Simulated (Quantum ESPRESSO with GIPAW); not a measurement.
# 7Li and 35Cl NMR of Cs2LiYCl6, calculated

Wanted: NMR shieldings for each site of Cs2LiYCl6.

Main program and level: Quantum ESPRESSO with GIPAW 8.0dev (patched build); DFT, PBEsol, plane-wave PAW (pslibrary 1.0.0 recipes), scalar-relativistic, GIPAW; a patched development version of the program.

## (1) The starting structure

The structure is cubic, space group Fm-3m (No. 225). Conventional cell: a = 10.486 Å, b = 10.486 Å, c = 10.486 Å, α = 90.00°, β = 90.00°, γ = 90.00°. Cs has 12 Cl at 3.71 Å nearest. Nearest to Y lie 6 Cl at 2.63 Å. Cl has 1 Li at 2.62 Å and 1 Y at 2.63 Å and 4 Cs at 3.71 Å nearest. Nearest to Li lie 6 Cl at 2.62 Å. Farther neighbours and most contacts between anions are not listed.

The cell is an entry of the Crystallography Open Database; it need not be the form that is stable at ambient conditions.

## (2) Ground state

GIPAW is a response on top of the ground state, so the wavefunctions come first. Their errors pass straight into the induced current, hence the tight threshold. No empty states are asked for: the response is solved without them. The mesh has a spacing of 0.35 Å⁻¹ at most. The PAW files were made with ld1.x from the pslibrary 1.0.0 recipes, with GIPAW reconstruction switched on (the recipe of Cs slightly mended, as the packaged one fails to give a sound file).

File scf.in:

```
&control
  calculation = 'scf'
  prefix = 'x'
  outdir = './tmp/'
  pseudo_dir = './'
/
&system
  ibrav = 0
  nat = 10
  ntyp = 4
  ecutwfc = 55
  ecutrho = 330
  nbnd = 37
/
&electrons
  conv_thr = 1.0d-10
  mixing_beta = 0.7
  electron_maxstep = 100
/
ATOMIC_SPECIES
  Cs 132.905 Cs.pbesol-spnd-kjpaw_psl.1.0.0-gipaw.UPF
  Y 88.906 Y.pbesol-spn-kjpaw_psl.1.0.0-gipaw.UPF
  Cl 35.450 Cl.pbesol-n-kjpaw_psl.1.0.0-gipaw.UPF
  Li 6.940 Li.pbesol-sl-kjpaw_psl.1.0.0-gipaw.UPF
CELL_PARAMETERS angstrom
  0.00000000 5.24285000 5.24285000
  5.24285000 0.00000000 5.24285000
  5.24285000 5.24285000 0.00000000
ATOMIC_POSITIONS crystal
  Cs 0.75000000 0.75000000 0.75000000
  Cs 0.25000000 0.25000000 0.25000000
  Y 0.00000000 0.00000000 0.00000000
  Cl 0.74954000 0.74954000 0.25046000
  Cl 0.25046000 0.25046000 0.74954000
  Cl 0.74954000 0.25046000 0.74954000
  Cl 0.25046000 0.74954000 0.74954000
  Cl 0.25046000 0.74954000 0.25046000
  Cl 0.74954000 0.25046000 0.25046000
  Li 0.50000000 0.50000000 0.50000000
K_POINTS automatic
  3 3 3 0 0 0
```

Command:

```console
$ mpirun -np 4 pw.x -nk 4 -in scf.in > scf.out
```

Output:

```text
using ibrav=0 with symmetry is DISCOURAGED, use correct ibrav instead

     bravais-lattice index     =            0
     lattice parameter (alat)  =      14.0114  a.u.
     unit-cell volume          =    1945.0416 (a.u.)^3
     number of atoms/cell      =           10
     number of atomic types    =            4
     number of electrons       =        74.00
     number of Kohn-Sham states=           37
     kinetic-energy cutoff     =      55.0000  Ry
     charge density cutoff     =     330.0000  Ry
     scf convergence threshold =      1.0E-10
     mixing beta               =       0.7000
     number of iterations used =            8  plain     mixing
     Exchange-correlation= SLA-PW-PSX-PSC
                           (   1   4  10   8   0   0   0)
[...]
Cs                9.00   132.90500     Cs( 1.00)
     Y                11.00    88.90600     Y ( 1.00)
     Cl                7.00    35.45000     Cl( 1.00)
     Li                3.00     6.94000     Li( 1.00)

     48 Sym. Ops., with inversion, found
[...]
number of k points=     4
[...]
Dense  grid:   196897 G-vectors     FFT dimensions: (  81,  81,  81)

     Smooth grid:   107299 G-vectors     FFT dimensions: (  72,  72,  72)

     Check: negative core charge=   -0.000001

     Initial potential from superposition of free atoms

     starting charge      73.9133, renormalised to      74.0000
     Starting wfcs are   52 randomized atomic wfcs

     Self-consistent Calculation

     iteration #  1     ecut=    55.00 Ry     beta= 0.70
     Davidson diagonalization with overlap
     ethr =  1.00E-02,  avg # of iterations =  1.0

     Threshold (ethr) on eigenvalues was too large:
     Diagonalizing with lowered threshold

     Davidson diagonalization with overlap
     ethr =  3.78E-04,  avg # of iterations =  2.0

     total energy              =   -1581.42553329 Ry
     estimated scf accuracy    <       0.24280367 Ry

     iteration #  2     ecut=    55.00 Ry     beta= 0.70
     Davidson diagonalization with overlap
     ethr =  3.28E-04,  avg # of iterations =  4.2

     total energy              =   -1581.48855460 Ry
     estimated scf accuracy    <       0.12788960 Ry

     iteration #  3     ecut=    55.00 Ry     beta= 0.70
[...]
total energy              =   -1581.51817179 Ry
     estimated scf accuracy    <       0.00717681 Ry

[...]
total energy              =   -1581.52054716 Ry
[...]
iteration # 11     ecut=    55.00 Ry     beta= 0.70
     Davidson diagonalization with overlap
     ethr =  1.20E-12,  avg # of iterations =  3.2

     total energy              =   -1581.52054716 Ry
     estimated scf accuracy    <          1.0E-09 Ry

     iteration # 12     ecut=    55.00 Ry     beta= 0.70
     Davidson diagonalization with overlap
     ethr =  1.20E-12,  avg # of iterations =  2.8

     End of self-consistent calculation
     [one-electron energies left out]

!    total energy              =   -1581.52054716 Ry
     total all-electron energy =    -43448.393094 Ry
     estimated scf accuracy    <          9.3E-11 Ry

     The total energy is the sum of the following terms:
     one-electron contribution =     -78.38201246 Ry
     hartree contribution      =      69.67782190 Ry
     xc contribution           =    -127.96055107 Ry
     ewald contribution        =    -269.60110495 Ry
     one-center paw contrib.   =   -1175.25470058 Ry

     convergence has been achieved in  12 iterations
[...]
JOB DONE.
```

Elapsed: 53 s, on 4 MPI ranks of Arm Neoverse V1, shared host; peak memory 1.6 GiB; 3.5 min of CPU time.

It converged in 12 cycles to an estimated accuracy of 9e-11 Ry, on 4 irreducible k-points.

## (3) Magnetic response

A uniform field breaks periodicity, so gipaw.x applies it as a wave of small q and takes the limit. It solves for the first-order states, builds the induced current and gets the field at each nucleus by Biot–Savart; the PAW spheres add what the smooth waves miss near the nuclei. pawproj makes the reconstruction use the PAW data sets' own projectors.

File nmr.in:

```
&inputgipaw
  job = 'nmr'
  prefix = 'x'
  tmp_dir = './tmp/'
  restart_mode = 'from_scratch'
  verbosity = 'low'
  q_gipaw = 0.01
  spline_ps = .true.
  conv_threshold = 1.0d-11
  use_nmr_macroscopic_shape = .false.
  pawproj(1) = .true.
  pawproj(2) = .true.
  pawproj(3) = .true.
  pawproj(4) = .true.
/
```

Command:

```console
$ mpirun -np 4 gipaw.x -in nmr.in > nmr.out
```

Output:

```text
[banner, memory and clock lines left out]
[a note of our patched build left out]

     Parallelizing q-star over 1 images

     IMPORTANT: XC functional enforced from input :
     Exchange-correlation= PBESOL
                           (   1   4  10   8   0   0   0)
     Any further DFT definition will be discarded
     Please, verify this is what you really want

     Check: negative core charge=   -0.000001
[...]
projs nearly linearly dependent: l=0  n1,n2= 1, 2  s=  0.99599683
[...]
projs nearly linearly dependent: l=0  n1,n2= 1, 2  s=  0.99281050
[...]
alpha_pv=     86.5852 eV

     spline_ps is .false., expect some extrapolation errors

     q-space interpolation up to    66.00 Rydberg

     GIPAW job: nmr
     NMR macroscopic correction: no
[...]
Computing the magnetic susceptibility     isolve=0    ethr=  0.1000E-10
     Starting from scratch
     k-point #    1 of     4      pool #  1    cpu time:       2.8
[...]
End of magnetic susceptibility calculation

     f-sum rule (1st term):
           -82.2643          0.0000          0.0000
             0.0000        -82.2643          0.0000
             0.0000          0.0000        -82.2643

     f-sum rule (2nd term):
            -0.6209         -0.0000         -0.0000
            -0.0000         -0.6209         -0.0000
            -0.0000         -0.0000         -0.6209

     f-sum rule (should be   -82.8602):
           -82.8851          0.0000          0.0000
             0.0000        -82.8851          0.0000
             0.0000          0.0000        -82.8851

[... susceptibilities left out ...]
     Contributions to the NMR chemical shifts: -------------------------------

     Macroscopic shape contribution in ppm:                    0.00
             0.0000          0.0000          0.0000
             0.0000          0.0000          0.0000
             0.0000          0.0000          0.0000

     Core contribution in ppm:

     Atom  1  Cs  pos: (  1.060660  1.060660  1.060660)  core sigma:        5983.18
     Atom  2  Cs  pos: (  0.353553  0.353553  0.353553)  core sigma:        5983.18
     Atom  3  Y   pos: (  0.000000  0.000000  0.000000)  core sigma:        3553.05
     Atom  4  Cl  pos: (  0.707107  0.707107  1.060010)  core sigma:        1049.87
     Atom  5  Cl  pos: (  0.707107  0.707107  0.354204)  core sigma:        1049.87
     Atom  6  Cl  pos: (  0.707107  1.060010  0.707107)  core sigma:        1049.87
     Atom  7  Cl  pos: (  1.060010  0.707107  0.707107)  core sigma:        1049.87
     Atom  8  Cl  pos: (  0.707107  0.354204  0.707107)  core sigma:        1049.87
     Atom  9  Cl  pos: (  0.354204  0.707107  0.707107)  core sigma:        1049.87
     Atom 10  Li  pos: (  0.707107  0.707107  0.707107)  core sigma:           0.00

     Bare contribution in ppm:

     Atom  1  Cs  pos: (  1.060660  1.060660  1.060660)  bare sigma:          95.09
[...]
Atom  2  Cs  pos: (  0.353553  0.353553  0.353553)  bare sigma:          95.09
[...]
Atom  3  Y   pos: (  0.000000  0.000000  0.000000)  bare sigma:          26.45
[...]
Atom  4  Cl  pos: (  0.707107  0.707107  1.060010)  bare sigma:          58.11
[...]
Atom  5  Cl  pos: (  0.707107  0.707107  0.354204)  bare sigma:          58.11
[...]
Atom  6  Cl  pos: (  0.707107  1.060010  0.707107)  bare sigma:          58.11
[...]
Atom  7  Cl  pos: (  1.060010  0.707107  0.707107)  bare sigma:          58.11
[...]
Atom  8  Cl  pos: (  0.707107  0.354204  0.707107)  bare sigma:          58.11
[...]
Atom  9  Cl  pos: (  0.354204  0.707107  0.707107)  bare sigma:          58.11
[...]
Atom 10  Li  pos: (  0.707107  0.707107  0.707107)  bare sigma:          12.08
[...]
Diamagnetic contribution in ppm:

     Atom  1  Cs  pos: (  1.060660  1.060660  1.060660)  dia sigma:         -22.58
[...]
Atom  2  Cs  pos: (  0.353553  0.353553  0.353553)  dia sigma:         -22.58
[...]
Atom  3  Y   pos: (  0.000000  0.000000  0.000000)  dia sigma:         -28.20
[...]
Atom  4  Cl  pos: (  0.707107  0.707107  1.060010)  dia sigma:          -7.97
[...]
Atom  5  Cl  pos: (  0.707107  0.707107  0.354204)  dia sigma:          -7.97
[...]
Atom  6  Cl  pos: (  0.707107  1.060010  0.707107)  dia sigma:          -7.97
[...]
Atom  7  Cl  pos: (  1.060010  0.707107  0.707107)  dia sigma:          -7.97
[...]
Atom  8  Cl  pos: (  0.707107  0.354204  0.707107)  dia sigma:          -7.97
[...]
Atom  9  Cl  pos: (  0.354204  0.707107  0.707107)  dia sigma:          -7.97
[...]
Atom 10  Li  pos: (  0.707107  0.707107  0.707107)  dia sigma:          71.16
[...]
Paramagnetic contribution in ppm:

     Atom  1  Cs  pos: (  1.060660  1.060660  1.060660)  para sigma:       -3194.08
[...]
Atom  2  Cs  pos: (  0.353553  0.353553  0.353553)  para sigma:       -3194.08
[...]
Atom  3  Y   pos: (  0.000000  0.000000  0.000000)  para sigma:       -2481.61
[...]
Atom  4  Cl  pos: (  0.707107  0.707107  1.060010)  para sigma:        -579.79
[...]
Atom  5  Cl  pos: (  0.707107  0.707107  0.354204)  para sigma:        -579.79
[...]
Atom  6  Cl  pos: (  0.707107  1.060010  0.707107)  para sigma:        -579.79
[...]
Atom  7  Cl  pos: (  1.060010  0.707107  0.707107)  para sigma:        -579.79
[...]
Atom  8  Cl  pos: (  0.707107  0.354204  0.707107)  para sigma:        -579.79
[...]
Atom  9  Cl  pos: (  0.354204  0.707107  0.707107)  para sigma:        -579.79
[...]
Atom 10  Li  pos: (  0.707107  0.707107  0.707107)  para sigma:          -1.35
[...]
Paramagnetic US occ-occ contribution in ppm:

     Atom  1  Cs  pos: (  1.060660  1.060660  1.060660)  para_oo sigma:          -1.20
[...]
Atom  2  Cs  pos: (  0.353553  0.353553  0.353553)  para_oo sigma:          -1.20
[...]
Atom  3  Y   pos: (  0.000000  0.000000  0.000000)  para_oo sigma:          -5.36
[...]
Atom  4  Cl  pos: (  0.707107  0.707107  1.060010)  para_oo sigma:           0.59
[...]
Atom  5  Cl  pos: (  0.707107  0.707107  0.354204)  para_oo sigma:           0.59
[...]
Atom  6  Cl  pos: (  0.707107  1.060010  0.707107)  para_oo sigma:           0.59
[...]
Atom  7  Cl  pos: (  1.060010  0.707107  0.707107)  para_oo sigma:           0.59
[...]
Atom  8  Cl  pos: (  0.707107  0.354204  0.707107)  para_oo sigma:           0.59
[...]
Atom  9  Cl  pos: (  0.354204  0.707107  0.707107)  para_oo sigma:           0.59
[...]
Atom 10  Li  pos: (  0.707107  0.707107  0.707107)  para_oo sigma:          -0.00
[...]
Paramagnetic US L_R Q_R contribution in ppm:

     Atom  1  Cs  pos: (  1.060660  1.060660  1.060660)  para_lq sigma:        2622.34
[...]
Atom  2  Cs  pos: (  0.353553  0.353553  0.353553)  para_lq sigma:        2622.34
[...]
Atom  3  Y   pos: (  0.000000  0.000000  0.000000)  para_lq sigma:         988.17
[...]
Atom  4  Cl  pos: (  0.707107  0.707107  1.060010)  para_lq sigma:         160.81
[...]
Atom  5  Cl  pos: (  0.707107  0.707107  0.354204)  para_lq sigma:         160.81
[...]
Atom  6  Cl  pos: (  0.707107  1.060010  0.707107)  para_lq sigma:         160.81
[...]
Atom  7  Cl  pos: (  1.060010  0.707107  0.707107)  para_lq sigma:         160.81
[...]
Atom  8  Cl  pos: (  0.707107  0.354204  0.707107)  para_lq sigma:         160.81
[...]
Atom  9  Cl  pos: (  0.354204  0.707107  0.707107)  para_lq sigma:         160.81
[...]
Atom 10  Li  pos: (  0.707107  0.707107  0.707107)  para_lq sigma:          -0.05
[...]
Total NMR chemical shifts in ppm: ---------------------------------------
     (adopting the Simpson convention for anisotropy and asymmetry)-----------

     Atom  1  Cs  pos: (  1.060660  1.060660  1.060660)  Total sigma:        5482.75
          5482.7521          0.0000          0.0000
             0.0000       5482.7521         -0.0000
             0.0000         -0.0000       5482.7521

     Cs      1    anisotropy:     -0.00    eta:    0.0000
[...]
Atom  2  Cs  pos: (  0.353553  0.353553  0.353553)  Total sigma:        5482.75
[... its tensor is left out ...]
     Atom  3  Y   pos: (  0.000000  0.000000  0.000000)  Total sigma:        2052.50
          2052.4990          0.0000          0.0000
             0.0000       2052.4990          0.0000
             0.0000          0.0000       2052.4990

     Y       3    anisotropy:      0.00    eta:    0.0000
[...]
Atom  4  Cl  pos: (  0.707107  0.707107  1.060010)  Total sigma:         681.62
           597.7542          0.0000         -0.0000
             0.0000        597.7542         -0.0000
            -0.0000         -0.0000        849.3473

     Cl      4    anisotropy:    251.59    eta:    0.0000
[...]
Atom  5  Cl  pos: (  0.707107  0.707107  0.354204)  Total sigma:         681.62
[... its tensor is left out ...]
     Atom  6  Cl  pos: (  0.707107  1.060010  0.707107)  Total sigma:         681.62
[... its tensor is left out ...]
     Atom  7  Cl  pos: (  1.060010  0.707107  0.707107)  Total sigma:         681.62
[... its tensor is left out ...]
     Atom  8  Cl  pos: (  0.707107  0.354204  0.707107)  Total sigma:         681.62
[... its tensor is left out ...]
     Atom  9  Cl  pos: (  0.354204  0.707107  0.707107)  Total sigma:         681.62
[... its tensor is left out ...]
     Atom 10  Li  pos: (  0.707107  0.707107  0.707107)  Total sigma:          81.83
            81.8314          0.0000         -0.0000
             0.0000         81.8314          0.0000
             0.0000         -0.0000         81.8314

     Li     10    anisotropy:      0.00    eta:    0.0000
[...]
```

Elapsed: 9 min, on 4 MPI ranks; peak memory 0.84 GiB.

The f-sum rule is met to 0.025 of 82.9 (0.03 %). Converged shieldings require that this miss be small, but a small miss does not prove them.

From the symmetric part of each tensor, with principal values σ11 ≤ σ22 ≤ σ33: σ_iso is their mean, the span is σ33 − σ11 and the skew 3(σ_iso − σ22)/span. (gipaw.x prints an anisotropy in another convention.)

| site | atom no. | atoms in cell | σ_iso (ppm) | span (ppm) | skew |
| --- | --- | --- | --- | --- | --- |
| Cs | 1 | 2 | 5483 | 0 | - |
| Y | 3 | 1 | 2052.5 | 0.0 | - |
| Cl | 4 | 6 | 681.6 | 251.6 | 1.00 |
| Li | 10 | 1 | 81.83 | 0.00 | - |

The macroscopic shape term is switched off. For a spherical sample the valence susceptibility of this run would add about 9 ppm to every site, a rough estimate, since the susceptibility converges slowly and lacks part of the PAW terms. Differences within the crystal don't depend on it, but shieldings of different compounds can't be compared to better than a few ppm without it.

Cs, Y and Li sit on cubic site symmetry, where the tensor must be isotropic. An axis of order three or more runs through Cl, so two principal values coincide and the skew is ±1. In this run the largest span is that of Cl (site symmetry 4mm), with principal values 597.8, 597.8 and 849.3 ppm.

35Cl also has a quadrupolar coupling here. It is not given: on PAW files the efg job of this gipaw.x leaves out the augmentation charge of neighbouring atoms and can miss by tens of per cent.

## (4) NMR parameters by site

Spectra are read against a reference compound, and shifts rise as shieldings fall. A slope other than one corrects for the functional's tendency to overstate or understate differences of shielding. For ¹H and ⁷Li, with little paramagnetic shielding, slope and scatter come mostly from geometry, vibration and the shape term.

To turn shieldings into shifts, lines fitted to measured solids are used. 7Li: δ = (87.45 − σ), zero at aqueous Li+, fitted to 8 measured values, from Li2CO3, Li2O, Li2S, Li2Si2O5, LiBr, LiCl, LiF and LiPF6, with a scatter of 0.96 ppm r.m.s., with σ taken with the shape term of a sphere (9.2 ppm here); 35Cl: δ = (909.6 − σ) / 1.084, zero at aqueous Cl-, fitted to 5 measured values, from AlCl3, CuCl, KCl, LiCl and NaCl, with a scatter of 4.3 ppm r.m.s., with σ taken with the shape term of a sphere (9.2 ppm here). Kinds of site that fitted badly were split off after the misses were seen, so the scatter is that of the points kept.

Covalently bonded atoms count as neighbours within 1.18 times the sum of their radii. Otherwise a cation's neighbours lie within 1.2 times its shortest bond (1.3 for large cations, each anion's radius taken off where they differ), and an anion's are the cations that count it.

| site | atom no. | atoms in cell | surroundings | bonds (Å) | δ_iso (ppm) |
| --- | --- | --- | --- | --- | --- |
| Cs | 1 | 2 | CsCl12 | 3.707 | - |
| Y | 3 | 1 | YCl6 | 2.626 | - |
| Cl | 4 | 6 | bound to LiYCs4 | 2.62 to 3.71 | 201.8 |
| Li | 10 | 1 | LiCl6 | 2.617 | -3.62 |

## (5) Cost against result

Each row names what was changed: another mesh tests the sampling of the zone.

Changes of σ_iso (ppm) against the run above (PBEsol, cutoffs 55 and 330 Ry, mesh 3×3×3, 39 min). Times are CPU times of pw.x and gipaw.x together, on 4 MPI ranks of Arm Neoverse V1, shared host; on a shared host they are rough.

| run | CPU time | f-sum miss | Cs | Y | Cl | Li |
| --- | --- | --- | --- | --- | --- | --- |
| mesh 4×4×4 | 75 min | 0.0015 | +2.7 | +2.4 | +1.2 | +0.06 |

## (6) What goes wrong with a poor setting

One more run, with a slip of the kind that is easily made.

scf.in, as its differences from that of step 2:

```diff
@@ -15,3 +15,3 @@
 &electrons
-  conv_thr = 1.0d-10
+  conv_thresh = 1.0d-10
   mixing_beta = 0.7
```

Command:

```console
$ mpirun -np 4 pw.x -nk 4 -in scf.in > scf.out
```

Output:

```text
Error in routine  read_namelists:
      bad line in namelist &electrons: "  conv_thresh = 1.0d-10" (error could be in the previous line)

     stopping ...
```

It took 0.73 s on 4 MPI ranks; peak memory 0.19 GiB.

The program stopped with an error: Error in routine read_namelists: bad line in namelist &electrons: " conv_thresh = 1.0d-10" (error could be in the previous line). The fault: a misspelt key. 

## (7) Summary of results

```
7Li shift                          : -3.62 ppm
35Cl shift                         : 201.8 ppm
89Y shielding without shape term   : 2052.5 ppm
133Cs shielding without shape term : 5483 ppm
```

7Li has one site (LiCl6), with isotropic shift -3.62 ppm. 35Cl has one site (bound to LiYCs4), with isotropic shift 201.8 ppm. Going to mesh 4×4×4 changes no isotropic shielding by more than 2.7 ppm, a first measure of the error left in that respect. A higher cutoff was not carried through on these files. Spin-orbit coupling is missing, which matters for Cs. The scalar-relativistic files are used with non-relativistic response operators, which weighs most on the heavy atoms' own shieldings. This build of gipaw.x prints that it is not audited and that its numbers are no references by themselves. It also reports spline_ps as false although the input sets it; why was not traced.

[Banner, clock, file and message-heading lines were taken out of the pw.x and gipaw.x logs.]

[Logs are printed without paths, hosts, clocks, repeated set-up lines and the standing remarks that a program may print on its own settings, such as how far it seeks lower states.]

[Hosts, paths, dates, database ids (printed as entryN), source tags and the programs' standing remarks are cut or masked in the printed files.]

[Where no reference line passes its bar on scatter, no shift is given, so a measured shift of this compound may stand uncompared.]
